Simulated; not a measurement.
# Tl_B in BP (F-43m), charge 0, part 2 of 2

Aim: the structure, spin and electronic states of Tl_B in BP (F-43m) with charge 0. The model is a cell of 54 host atoms with 1 B taken out and 1 Tl put in.

Plane-wave PAW DFT, r2SCAN; relaxation and single points of a defect supercell.

So far: Starting point; Relaxation, r2SCAN.

## 3. Single point on the relaxed structure

Level of this step: plane-wave PAW DFT, r2SCAN; single point of a neutral defect supercell on the structure relaxed with r2SCAN; PAW set soft_1.

This run also reports how far each state near the gap is spread.

File q0.point/input.yaml:

```yaml
crystal:
  checkpoint: "../q0.relax.run"
  host: checkpoint
basis:
  ecutwfc: 500
  xc_grid: 2
hamiltonian:
  xc: r2scan
  pseudopotentials: { kind: paw, paw: { folder: soft_1 } }
kpoints:
  mp_grid: { grid: [2, 2, 2], shift: [0.5, 0.5, 0.5] }
scf:
  occupations: { method: fixed }
  max_iter: 100
output:
  forces: true
  eigenvalues: true
  charged_corrections:
    epsilon: 9.31
    static_epsilon: 9.42
    defect_position: [0.666667, 0.333333, 0.666667]
  eigenstates: { localisation: true }
  populations: true
  band_densities: [{ bands: [v1, v1] }, { bands: [c1, c1] }]
  write_density: true
  write_potential: true
  volumetric_format: npy
  elf: true
checkpoint:
  read: "../q0.relax.run"
  write: "../q0.point.run"
  compress: false
  write_wavefunctions: false
  write_every: 100000
```

Launch:

```console
dft run input.yaml --threads 4 --pin off --max-ram 7536MiB --backend cpu --events-out ev --progress --plain --runs-dir out
```

Numbers of over 12 decimals in the logs are rounded to 6 here.

What it wrote:

```text
[...]
crystal.checkpoint: the structure is that of <dir>, a `relax` run, at its step 5: its result, under r2scan at a charge of 0 e; 54 atoms read, 0 with a starting moment; crystal.structure_sha256 for this input is
[...]
Crystal: 54 atoms, lattice volume = 630.129 Å³
Basis set: ecut = 500 eV, 16049 PW (Γ), exchange–correlation on 144×144×144 points (8 copies of the dense FFT grid, shifted against one another)
Bands: 167, of which v1, the nominal top of the filled ones, is band 113 counted from 1 (112 counted from 0)
Symmetry: 1 space group operations
[...]
k-points: 4 of 8 (time reversal used)
[...]
SCF iter   1: F=—  HF=-36047.878361 eV  |F-HF|=—  |Δ(HF+E_count)|=         —  Δρ=2.14e-6  dr2=2.65e-8  dr2_τ=3.46e-10  ethr=3.71e-11  ⟨swp⟩=3.0  Hψ=1581  notcnv=0
[...]
SCF iter   2: F=-36047.878361 eV  HF=-36047.878361 eV  |F-HF|=3.43e-9  |Δ(HF+E_count)|=   5.97e-9  Δρ=1.35e-6  dr2=1.10e-8  dr2_τ=1.36e-10  ethr=1.17e-11  ⟨swp⟩=8.8  Hψ=3240  notcnv=0
SCF 1 converged in 2 iterations: F = -36047.878361 eV  dr2 = 1.10e-8
[...]
SCF converged after 2 iterations
Free energy (F): -36047.878361 eV
[...]
Internal energy: -36047.878361 eV  (E = F + TS)
E sigma→0 (E₀):  -36047.878361 eV
Fermi energy:    9.990008 eV
[...]
--- Forces (eV/Å), atoms counted from 1 ---
  atom   1  B     -0.00052240     0.00000806    -0.00046751
  atom   2  P     -0.00018520     0.00019543     0.00419406
  [... 2 atoms left out ...]
  atom   5  B     -0.00379701     0.00411119    -0.00575529
  [... 3 atoms left out ...]
  atom   9  B     -0.00285657    -0.00340307     0.00374555
  [... 12 atoms left out ...]
  atom  22  P      0.00897432     0.00767375     0.00485869
  [... 1 atom left out ...]
  atom  24  P     -0.00251680     0.00448993     0.00654449
  [... 3 atoms left out ...]
  atom  28  P     -0.00226879     0.01202899     0.00033918
  [... 8 atoms left out ...]
  atom  37  B     -0.00726952     0.00319148     0.00031847
  [... 2 atoms left out ...]
  atom  40  P      0.00579870    -0.00087788    -0.00210412
  atom  41  B     -0.00163064     0.00557095    -0.00056510
  [... 3 atoms left out ...]
  atom  45  B      0.00167012     0.00039680     0.01005063
  [... 1 atom left out ...]
  atom  47  Tl    -0.00749300    -0.01033825    -0.00989309
  [... 7 atoms left out ...]
  max |Σ_I F_I| component: 5.62e-3 eV/Å
--- Band table (eV) ---
[...]
[... further k-points left out ...]
--- Löwdin populations: 54 sites ---
  site symbol       q [e]
     0      B      3.6368
     1      P      4.2619
  [... 2 atoms left out ...]
     4      B      3.6504
  [... 3 atoms left out ...]
     8      B      3.6505
  [... 12 atoms left out ...]
    21      P      4.4671
  [... 1 atom left out ...]
    23      P      4.4749
  [... 3 atoms left out ...]
    27      P      4.4751
  [... 8 atoms left out ...]
    36      B      3.6504
  [... 2 atoms left out ...]
    39      P      4.4749
    40      B      3.6501
  [... 3 atoms left out ...]
    44      B      3.6501
  [... 1 atom left out ...]
    46     Tl     12.9165
  [... 7 atoms left out ...]
  spilling = 0.008164 (of n_electrons = 226.000000)
--- Band densities, each state counted as filled ---
  window                                       electrons  max residual (eV)  cut levels
  bands: [v1, v1]                               2.000000             3.4e-9           1
  bands: [c1, c1]                               2.000000             3.4e-5           0
```

Elapsed: 49 s, on 4 threads of Arm Neoverse N1, shared host; peak memory 2.7 GiB; 3.1 min of CPU time.

From eigenstates.tsv, first k-point; energies on the run's zero. The participation number counts the atoms that a state is spread over, of 54; bands count from 0.

| spin | band | energy (eV) | occupation | participation | largest share on | share |
| --- | --- | --- | --- | --- | --- | --- |
| both | 107 | 8.310 | 2.00 | 45.6 | P30 | 0.03 |
| both | 108 | 8.917 | 2.00 | 39.7 | P28 | 0.06 |
| both | 109 | 8.917 | 2.00 | 39.7 | P24 | 0.06 |
| both | 110 | 9.232 | 2.00 | 16.0 | P22 | 0.17 |
| both | 111 | 9.990 | 2.00 | 18.5 | P40 | 0.14 |
| both | 112 | 9.990 | 2.00 | 18.5 | P24 | 0.15 |
| both | 113 | 11.383 | 0.00 | 53.0 | Tl47 | 0.03 |
| both | 114 | 11.513 | 0.00 | 51.8 | P2 | 0.03 |
| both | 115 | 11.513 | 0.00 | 51.8 | B21 | 0.03 |
| both | 116 | 11.789 | 0.00 | 47.4 | P38 | 0.03 |
| both | 117 | 11.789 | 0.00 | 47.4 | P26 | 0.03 |

Under r2SCAN at the first k-point of a 2×2×2 shifted mesh, the highest filled state is spread over 19 of 54 atoms, and the lowest empty one, 1.39 eV above it, is spread over 53 of 54 atoms.

Löwdin populations of the atoms near the centre, and their excess over far atoms of the same element, which can also hold differences between inequivalent host sites (the log counts sites from 0):

| atom | distance from the centre (Å) | electrons | excess |
| --- | --- | --- | --- |
| Tl47 | 0.01 | 12.916 | - |
| P40 | 2.30 | 4.475 | 0.192 |
| P22 | 2.31 | 4.467 | 0.184 |
| P24 | 2.31 | 4.475 | 0.192 |
| P28 | 2.31 | 4.475 | 0.192 |
| B5 | 3.25 | 3.650 | 0.018 |
| B41 | 3.25 | 3.650 | 0.017 |
| B9 | 3.26 | 3.650 | 0.018 |

Smooth density of the highest filled band in the ac plane at fractional y = 0.333, through the centre, with atoms of B and Tl within 0.45 Å of it.

Ten steps, logarithmic in the rise over the least value, from '0' (0.01 × 1e-2 Å⁻³) to '9' (4.69 × 1e-2 Å⁻³), each cell a mean:
```
344432224788764223565543111
244443334676666653455554200
012333333444578987423444331
100012332212479998631123453
200013443102468998642003555
311013454212468876543212465
334323565332357889853442366
466653465554346779985665346
478875355576544557997788633
247786334466653335787899852
323576434335554335788899863
542245544322344443567788765
653113454310134664345555567
753101344310024566422223577
642210244311123467531102578
666653123333333345532112467
799876301345444445654323444
589987421134554334665433332
367887654112345543344433332
124556886400135776422222342
101246898620114787531002343
200026899622322578641001344
200014799635553257641000244
222211467667765324433321123
```
Columns run along a (9.6 Å), rows up along c (9.6 Å). Atoms in or near the plane, at fractional coordinates: B at (0.00, 0.00), B at (0.00, 0.33), B at (0.00, 0.67), B at (0.33, 0.01), B at (0.33, 0.33), B at (0.33, 0.67), B at (0.67, 0.01), B at (0.67, 0.33), Tl at (0.67, 0.67).

Smooth density of the lowest empty band in the ac plane at fractional y = 0.333, through the centre, with atoms of B and Tl within 0.45 Å of it.

Values in units of 1e-3 Å⁻³, 13 rows by 16 columns, each cell a mean:
```
2.5 3.3 2.0 2.5 1.7 2.7 5.5 4.0 2.7 2.2 2.0 2.7 3.0 2.7 1.8 1.6
0.7 1.0 2.5 5.7 2.7 1.0 2.0 2.2 1.7 1.0 0.7 1.2 2.6 6.1 6.5 1.7
2.4 1.5 1.7 3.3 2.9 1.6 1.2 0.7 1.2 3.2 3.3 2.6 2.4 3.4 3.7 2.7
8.0 4.8 1.4 2.2 5.0 5.8 4.3 1.1 2.3 5.9 2.9 4.2 3.6 1.5 1.5 3.3
4.7 7.0 2.3 1.5 3.7 4.5 7.7 3.1 1.5 4.0 0.3 2.2 4.9 1.2 1.0 2.1
1.9 2.4 3.4 4.9 2.6 1.7 2.6 2.9 2.5 2.4 3.5 5.0 4.2 1.0 1.7 2.2
1.2 1.4 2.6 5.0 3.6 1.5 1.6 2.3 2.8 2.7 1.6 1.1 0.9 0.8 3.0 3.1
3.2 1.5 1.2 2.2 4.4 5.8 4.0 2.2 1.5 3.7 7.0 3.9 1.3 1.1 3.1 5.5
4.2 3.9 1.2 1.3 3.3 4.6 6.6 2.7 0.9 2.6 4.8 6.3 2.7 0.9 1.4 3.1
2.9 3.8 3.4 4.4 3.4 2.8 3.7 4.1 4.2 2.9 3.3 4.6 3.5 3.4 3.3 1.8
1.0 1.0 1.4 4.0 3.5 1.0 1.2 2.9 5.1 3.7 1.3 1.3 2.0 3.5 4.6 1.9
2.8 1.2 0.6 1.7 3.9 2.8 1.3 1.5 1.8 3.1 5.5 3.8 1.7 1.2 1.5 2.9
6.6 4.0 1.0 1.4 3.5 4.3 3.7 1.5 1.2 2.6 5.4 8.4 3.8 1.0 1.0 3.0
```
Columns run along a (9.6 Å), rows up along c (9.6 Å). Atoms in or near the plane, at fractional coordinates: B at (0.00, 0.00), B at (0.00, 0.33), B at (0.00, 0.67), B at (0.33, 0.01), B at (0.33, 0.33), B at (0.33, 0.67), B at (0.67, 0.01), B at (0.67, 0.33), Tl at (0.67, 0.67).

Valence density in the ac plane at fractional y = 0.333, through the centre, with atoms of B and Tl within 0.45 Å of it. It is the smooth field of the valence electrons, not physical close to the nuclei.

Ten steps, logarithmic in the rise over the least value, from '_' (0.1 e/Å³) to '@' (6.0 e/Å³), each cell a mean:
```
==++++++======++++++++++++====++++++++++++++======++++
====++++++==++++++==============++========++++==++++++
------============--------==========------============
--::..::--==++++==--......--======--::....::--==++++==
--..____..--==++==--..____::--==++==--..____..--==++==
==::..__..::==++++==::____..--++####**==::____::==++++
++==--....::==++++==--::..::==**%%@@%%##==::..::--==++
==++==------==++========--::--**%%@@@@@@**==::::--==++
==++++++====++++++==++++========##@@@@@@##++======++++
++==++++++++++++++++++++++======++**%%%%##++======++++
==----========++====--==============++++++============
==--::::--==++++==--::::--========--------::--========
==::..__..--==++==--..__..::====++==::..____..--==++++
==--..____::==++++==::____..--==++==--::______::--==++
++==--....::--++++++==::....::==++++==--::....::--==++
==++==------==++====++==------==++========------====++
==++++++======++++==++++========++++==++++========++++
++++++++++==++++++====++++++==++++++++==++++++==++++++
==----==++++==++====----========++====----============
--::..::--==++++==--::..::--==++++==--::..::--==++++==
--..____::--++++==--..____::--==++++--::____..--==++==
==::____..::==++++==::..__..::==++++==::..____::==++++
++==::....::==++++++==--::::--==++++++==::....::--++++
==++==------==++====++==========++====++==------==++==
```
Columns run along a (9.6 Å), rows up along c (9.6 Å). Atoms in or near the plane, at fractional coordinates: B at (0.00, 0.00), B at (0.00, 0.33), B at (0.00, 0.67), B at (0.33, 0.01), B at (0.33, 0.33), B at (0.33, 0.67), B at (0.67, 0.01), B at (0.67, 0.33), Tl at (0.67, 0.67).

From the caveats of place-levels on the r2SCAN run of this state at a 2×2×2 shifted mesh, each cut to its opening words:

- charge 0: its alignment with the host at atomic sites is doubtful: the mean over the far sites moves by +0.1442 eV from their farther parts to their nearer, more than [...]

## 4. Results

| Quantity | Value |
| --- | --- |
| charge | 0 |
| total moment | none, the run has no spin polarisation |
| energy gained in the first finished relaxation of this state as set up | 10.63 eV, from the randomly displaced start |
| largest displacement from the ideal sites | 0.35 Å |
| neighbours of Tl47 | P 2.31, P 2.31, P 2.31, P 2.31, B 3.26, B 3.26, B 3.26, B 3.26, B 3.26, B 3.26, B 3.26, B 3.26, B 3.26, B 3.26 Å |
| move of Tl47 off its site | 0.00 Å |
| highest filled state at the first k-point | spread over 19 of 54 atoms |
| lowest empty state at the first k-point | 1.39 eV above it, spread over 53 of 54 atoms |

In words: At charge 0 the cell relaxes by 10.63 eV from its start (a figure that depends in part on that start) in its first finished relaxation; after the last one (r2SCAN) atoms stand up to 0.35 Å from the ideal sites; at the first k-point the highest filled state is spread over 19 of 54 atoms and the lowest empty one lies 1.39 eV above it. place-levels (r2SCAN) holds charge 0 at 0 μB (lowest) and 2 μB (1.49 eV over the lowest), and puts (+1/0) at -0.05 eV (with band filling) and (0/−1) at 1.44 eV (with band filling) (no change of the lowest state) above the valence top, with a gap of 1.41 eV. The energy fell by 10.625 eV from the randomly displaced start; against the sites as typed, P22 ends farthest off, by 0.35 Å, once the mean shift is taken out. Limits: r2SCAN makes the gap too small and tends to spread out bound carriers; spin–orbit coupling, which can matter with heavy atoms, is left out.

[Logs are printed without paths, hosts, clocks, repeated set-up lines and the standing remarks that a program may print on its own settings, such as how far it seeks lower states.]

[Hosts, paths, dates, database ids (printed as entryN), source tags and the programs' standing remarks are cut or masked in the printed files.]

[A defect's name tells the site on which it was built; relaxed atoms can leave that site.]

[For some hosts the program warned that the k-mesh of the response run may be too coarse for force constants and the static dielectric constant; such warnings are not shown here.]
